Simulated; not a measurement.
# The vacancy V_F in ZnF2 (P4_2/mnm) at charge +1, part 2 of 2

One charge state (+1) of a vacancy in ZnF2 (P4_2/mnm), run in a cell of 72 host atoms with 1 F taken out.

Plane-wave PAW DFT, PBEsol; relaxation and single points of a defect supercell at fixed charge in a uniform background.

So far: Set-up; Geometry, PBEsol.

## 3. Single point

Level of this step: plane-wave PAW DFT, PBEsol; single point of a charged defect supercell on the structure relaxed with PBEsol.

Defect states can disperse in a cell of this size, so the energy is taken again at a 2×2×2 shifted mesh, on the relaxed structure. This run also reports how far each state near the gap is spread.

The sampling is now a 2×2×2 shifted mesh.

Input file qp1.point/input.yaml:

```yaml
crystal:
  checkpoint: "../qp1.relax.run"
  host: checkpoint
total_charge: 1
basis:
  ecutwfc: 420
  xc_grid: 2
hamiltonian:
  xc: pbesol
kpoints:
  mp_grid: { grid: [2, 2, 2], shift: [0.5, 0.5, 0.5] }
scf:
  occupations: { method: fermi_dirac, width: 0.01 }
  max_iter: 80
output:
  forces: true
  eigenvalues: true
  charged_corrections:
    epsilon: [2.57, 2.57, 2.68]
    static_epsilon: [8.79, 8.79, 6.75]
    defect_position: [0.401918, 0.598082, 0.5]
  eigenstates: { localisation: true }
  populations: true
  band_densities: [{ bands: [v1, v1] }, { bands: [c1, c1] }]
  write_density: true
  write_potential: true
  volumetric_format: npy
  elf: true
checkpoint:
  read: "../qp1.relax.run"
  write: "../qp1.point.run"
  compress: false
  write_wavefunctions: false
  write_every: 100000
```

On the command line:

```bash
dft run input.yaml --threads 4 --pin off --max-ram 7536MiB --backend cpu --events-out ev --progress --plain --runs-dir out
```

Numbers of over 12 decimals in the logs are rounded to 6 here.

Output:

```text
[...]
crystal.checkpoint: the structure is that of <dir>, a `relax` run, at its step 5: its result, under pbesol at a charge of 1 e; 71 atoms read, 0 with a starting moment; crystal.structure_sha256 for this input is
[...]
Crystal: 71 atoms, lattice volume = 835.407 Å³
Basis set: ecut = 420 eV, 16327 PW (Γ), exchange–correlation on 128×128×128 points (8 copies of the dense FFT grid, shifted against one another)
Bands: 379, of which v1, the nominal top of the filled ones, is band 308 counted from 1 (307 counted from 0)
Symmetry: 1 space group operations
[...]
k-points: 4 of 8 (time reversal used)
[...]
SCF iter   4: F=-116398.346773 eV  HF=-116398.346773 eV  |F-HF|=1.63e-8  |Δ(HF+E_count)|=   1.76e-7  Δρ=1.58e-6  dr2=2.84e-8  ethr=1.62e-11  ⟨swp⟩=9.5  Hψ=10207  notcnv=0
SCF 1 converged in 4 iterations: F = -116398.346773 eV  dr2 = 2.84e-8
[...]
SCF converged after 4 iterations
Free energy (F): -116398.346773 eV
[...]
Internal energy: -116398.346773 eV  (E = F + TS)
E sigma→0 (E₀):  -116398.346773 eV
Fermi energy:    5.415542 eV
[...]
--- Forces (eV/Å), atoms counted from 1 ---
  atom   1  Zn    -0.00154015    -0.00078966    -0.00012403
  atom   2  Zn     0.00197814    -0.00282790     0.00107692
  [... 22 atoms left out ...]
  atom  25  Zn     0.00695128    -0.00687676     0.00023164
  [... 1 atom left out ...]
  atom  27  F     -0.00017559     0.00368039    -0.00399961
  atom  28  F     -0.00540071    -0.00127607    -0.00484432
  [... 3 atoms left out ...]
  atom  32  F      0.00185125     0.00518648     0.00430624
  [... 1 atom left out ...]
  atom  34  F     -0.00506718    -0.00126767     0.00293920
  [... 12 atoms left out ...]
  atom  47  F      0.00537861    -0.00697936    -0.00019883
  [... 13 atoms left out ...]
  atom  61  Zn     0.00048258     0.00033877     0.00606998
  [... 2 atoms left out ...]
  atom  64  F     -0.00012929     0.00220201    -0.00176417
  [... 2 atoms left out ...]
  atom  67  Zn     0.00138069    -0.00047866    -0.00558198
  [... 2 atoms left out ...]
  atom  70  F     -0.00202726     0.00052056     0.00188391
  [... 1 atom left out ...]
  max |Σ_I F_I| component: 9.05e-6 eV/Å
[...]
F Makov-Payne    = n/a  (the rows are of the electrons' constant alone; dft place-levels tells what screens the charge)
[...]
--- Band table (eV) ---
[...]
[... further k-points left out ...]
--- Löwdin populations: 71 sites ---
  site symbol       q [e]
     0     Zn     10.4601
     1     Zn     10.4583
  [... 22 atoms left out ...]
    24     Zn     10.4559
  [... 1 atom left out ...]
    26      F      7.6979
    27      F      7.6979
  [... 3 atoms left out ...]
    31      F      7.6979
  [... 1 atom left out ...]
    33      F      7.6979
  [... 12 atoms left out ...]
    46      F      7.6891
  [... 13 atoms left out ...]
    60     Zn     10.4560
  [... 2 atoms left out ...]
    63      F      7.6998
  [... 2 atoms left out ...]
    66     Zn     10.4560
  [... 2 atoms left out ...]
    69      F      7.6998
  [... 1 atom left out ...]
  spilling = 0.004980 (of n_electrons = 616.000000)
--- Band densities, each state counted as filled ---
  window                                       electrons  max residual (eV)  cut levels
  bands: [v1, v1]                               2.000000            9.7e-10           0
  bands: [c1, c1]                               2.000000             1.9e-5           0
```

Elapsed: 1.9 min, on 4 threads of Arm Neoverse V1, shared host; peak memory 5.1 GiB; 7.5 min of CPU time.

In the SCF lines HF is the Harris–Foulkes energy and dr2 the Hartree energy of the density residual, in eV; the loop may stop once dr2 is under the threshold and the program's other checks hold. Hψ counts applications of the Hamiltonian.

Under PBEsol at a 2×2×2 shifted mesh the largest force component on this structure is 0.01 eV/Å.

From eigenstates.tsv, first k-point; energies on the run's zero. The participation number counts the atoms that a state is spread over, of 71; bands count from 0.

```csv
spin,band,energy (eV),occupation,participation,largest share on,share
both,302,3.243,2.00,52.2,Zn14,0.03
both,303,3.262,2.00,27.8,Zn37,0.07
both,304,3.341,2.00,33.0,Zn36,0.07
both,305,3.363,2.00,48.0,Zn13,0.04
both,306,3.399,2.00,52.4,Zn37,0.04
both,307,3.457,2.00,31.7,Zn54,0.05
both,308,7.385,0.00,54.0,Zn67,0.05
both,309,8.518,0.00,36.7,Zn67,0.08
both,310,8.760,0.00,46.0,Zn25,0.07
both,311,8.898,0.00,57.3,Zn55,0.04
both,312,9.608,0.00,49.5,Zn2,0.05
```

Under PBEsol at the first k-point of a 2×2×2 shifted mesh, the highest filled state is spread over 32 of 71 atoms, and the lowest empty one, 3.93 eV above it, is spread over 54 of 71 atoms.

Löwdin populations of the atoms near the centre, and their excess over far atoms of the same element, which can also hold differences between inequivalent host sites (the log counts sites from 0):

```csv
atom,distance from the centre (Å),electrons,excess
Zn25,2.25,10.456,-0.003
Zn67,2.26,10.456,-0.003
Zn61,2.26,10.456,-0.003
F47,2.48,7.689,-0.012
F32,2.76,7.698,-0.003
F34,2.77,7.698,-0.003
F27,2.77,7.698,-0.003
F28,2.77,7.698,-0.003
```

Smooth density of the highest filled band in the ab plane at fractional z = 0.500, through the centre, with atoms of Zn and F within 0.45 Å of it.

Ten steps, logarithmic in the rise over the least value, from '_' (0.00 Å⁻³) to '@' (0.18 Å⁻³), each cell a mean:
```
__________________________..==++--__________________
____....__________________--##%%++--..______________
____..____________________::==##%%++..______________
______________________________==++--....____________
__________::==::______________....::++**==::________
________..++**--__________________::##@@%%--________
__________::--____________________..++%%%%++..______
____________________________________::::==::----::__
__________________________________________::**%%--..
..________________________________________::++%%%%==
..__________________________________________..**##==
__....________________________________________::::..
..====::____________________________________________
--##%%==::____________________..____________________
::++##%%++..__________________..____________________
__..++**--..________________________________________
____....::++**==::____________________::::__________
________::##@@%%--__________________--**++..________
________..++%%%%++..________________::++--__________
__________::::==::::--..____________________________
________________--**##::..____________________..____
________________--**%%%%==..________________......__
__________________..**##==..________________________
____________________::--..__......__________________
```
Columns run along a (9.4 Å), rows up along b (9.4 Å). Atoms in or near the plane, at fractional coordinates: Zn at (0.25, 0.25), F at (0.40, 0.10), F at (0.10, 0.40), Zn at (0.23, 0.77), F at (0.09, 0.91), Zn at (0.75, 0.25), F at (0.90, 0.10), F at (0.59, 0.41), Zn at (0.75, 0.75), F at (0.90, 0.60), F at (0.60, 0.90).

Smooth density of the lowest empty band in the ab plane at fractional z = 0.500, through the centre, with atoms of Zn and F within 0.45 Å of it.

Ten steps, logarithmic in the rise over the least value, from '_' (-0.50 × 1e-2 Å⁻³) to '@' (7.94 × 1e-2 Å⁻³), each cell a mean:
```
====++==============================================
==**##**====================++##**==================
==++##**====++++++==========**##**==================
==========++++**++++++========++====++++++++========
========++====++**++++++==========++++++++++++======
======++++==--++****++++++======++++==__--++++======
====++++**++++**##****++++++++++++++++--==++++======
======++++****####******++++++++++++++++++++========
========++++****************++++++++++++++==++**++==
==========++++****************++++==========**####==
============++++******####**++++==============++++==
============++++++**********++======================
==============++++++******==**##++==================
==++####======++++++++++++==@@@@**==================
==++##**====++++++++++++====##**++==++++++++========
==========++++++++++++==========++++++++++++++======
========++++++++++++++==========++++++==++++++======
======++++==__--++++++========++++++==..==++++======
======++++++--==++++============++++++====++========
========++++++++++==============++++++++++==========
==========++++++==++**++============++++====++**++==
==================++####====================++##**==
====================**++======================++++==
====================================================
```
Columns run along a (9.4 Å), rows up along b (9.4 Å). Atoms in or near the plane, at fractional coordinates: Zn at (0.25, 0.25), F at (0.40, 0.10), F at (0.10, 0.40), Zn at (0.23, 0.77), F at (0.09, 0.91), Zn at (0.75, 0.25), F at (0.90, 0.10), F at (0.59, 0.41), Zn at (0.75, 0.75), F at (0.90, 0.60), F at (0.60, 0.90).

Valence density in the ab plane at fractional z = 0.500, through the centre, with atoms of Zn and F within 0.45 Å of it. It is the smooth field of the valence electrons, not physical close to the nuclei.

Ten steps, logarithmic in the rise over the least value, from '0' (0 e/Å³) to '9' (32 e/Å³), each cell a mean:
```
13441000000001243200000000
26763100000002576410000000
25763100000002576410000000
13432232100001344211100000
00113685200000011136520000
00013896200000000269841000
00002564100000000258731000
00001121000000000123222321
00000000000000000000124663
10000000000000000000025773
00000000000000000000014552
00100000000000111000001211
12331000000001354100000000
25763100000002676300000000
25764100000002576310000000
13442111000001233111100000
01111355200000011136520000
00002698410000000269841000
00002587310000000258731000
00001232222210000123222321
00000001256520000000125652
10000000267631000000026763
00000000145520000000014542
01110000012210011000001211
```
Columns run along a (9.4 Å), rows up along b (9.4 Å). Atoms in or near the plane, at fractional coordinates: Zn at (0.25, 0.25), F at (0.40, 0.10), F at (0.10, 0.40), Zn at (0.23, 0.77), F at (0.09, 0.91), Zn at (0.75, 0.25), F at (0.90, 0.10), F at (0.59, 0.41), Zn at (0.75, 0.75), F at (0.90, 0.60), F at (0.60, 0.90).

From the caveats of place-levels on the PBEsol run of this state at a 2×2×2 shifted mesh, each cut to its opening words:

- charge +1: it parts from the run at its places by a charge that spreads by about 2.8 Å along one vector (1.6 Å or more is wide), by its potential at epsilon [2.57, 2.57, [...]
- charge +1: its displacements don't fall off away from the defect: farther atoms stand 0.052 Å off the host's places

## 4. What came out

* charge: +1
* total moment: none, the run has no spin polarisation
* energy gained in the first finished relaxation of this state as set up: 1.48 eV, from the randomly displaced start
* largest displacement from the ideal sites: 0.23 Å
* atoms nearest to the centre: Zn 2.25, Zn 2.26, Zn 2.26, F 2.48, F 2.76, F 2.77, F 2.77, F 2.77, F 2.79, F 2.80, F 2.80, F 2.80 Å
* highest filled state at the first k-point: spread over 32 of 71 atoms
* lowest empty state at the first k-point: 3.93 eV above it, spread over 54 of 71 atoms

**Reading.** At charge +1 the cell relaxes by 1.48 eV from its start (a figure that depends in part on that start) in its first finished relaxation; after the last one (PBEsol) atoms stand up to 0.23 Å from the ideal sites; at the first k-point the highest filled state is spread over 32 of 71 atoms and the lowest empty one lies 3.93 eV above it. place-levels (PBEsol) holds charge +1 at 0 μB, and puts (+1/0) at 3.53 eV (no change of the lowest state) above the valence top, with a gap of 3.45 eV. The energy fell by 1.483 eV from the randomly displaced start; against the sites as typed, Zn61 ends farthest off, by 0.23 Å, once the mean shift is taken out. Against a neutral run at the same places, place-levels reads the difference in charge as wide (2.83 Å where it is widest against the cell, wide from 1.63 Å); the carrier so read can be that of either run. What this leaves open: PBEsol makes the gap too small and tends to spread out bound carriers.

[Logs are printed without paths, hosts, clocks, repeated set-up lines and the standing remarks that a program may print on its own settings, such as how far it seeks lower states.]

[Hosts, paths, dates, database ids (printed as entryN), source tags and the programs' standing remarks are cut or masked in the printed files.]

[A defect's name tells the site on which it was built; relaxed atoms can leave that site.]

[For some hosts the program warned that the k-mesh of the response run may be too coarse for force constants and the static dielectric constant; such warnings are not shown here.]
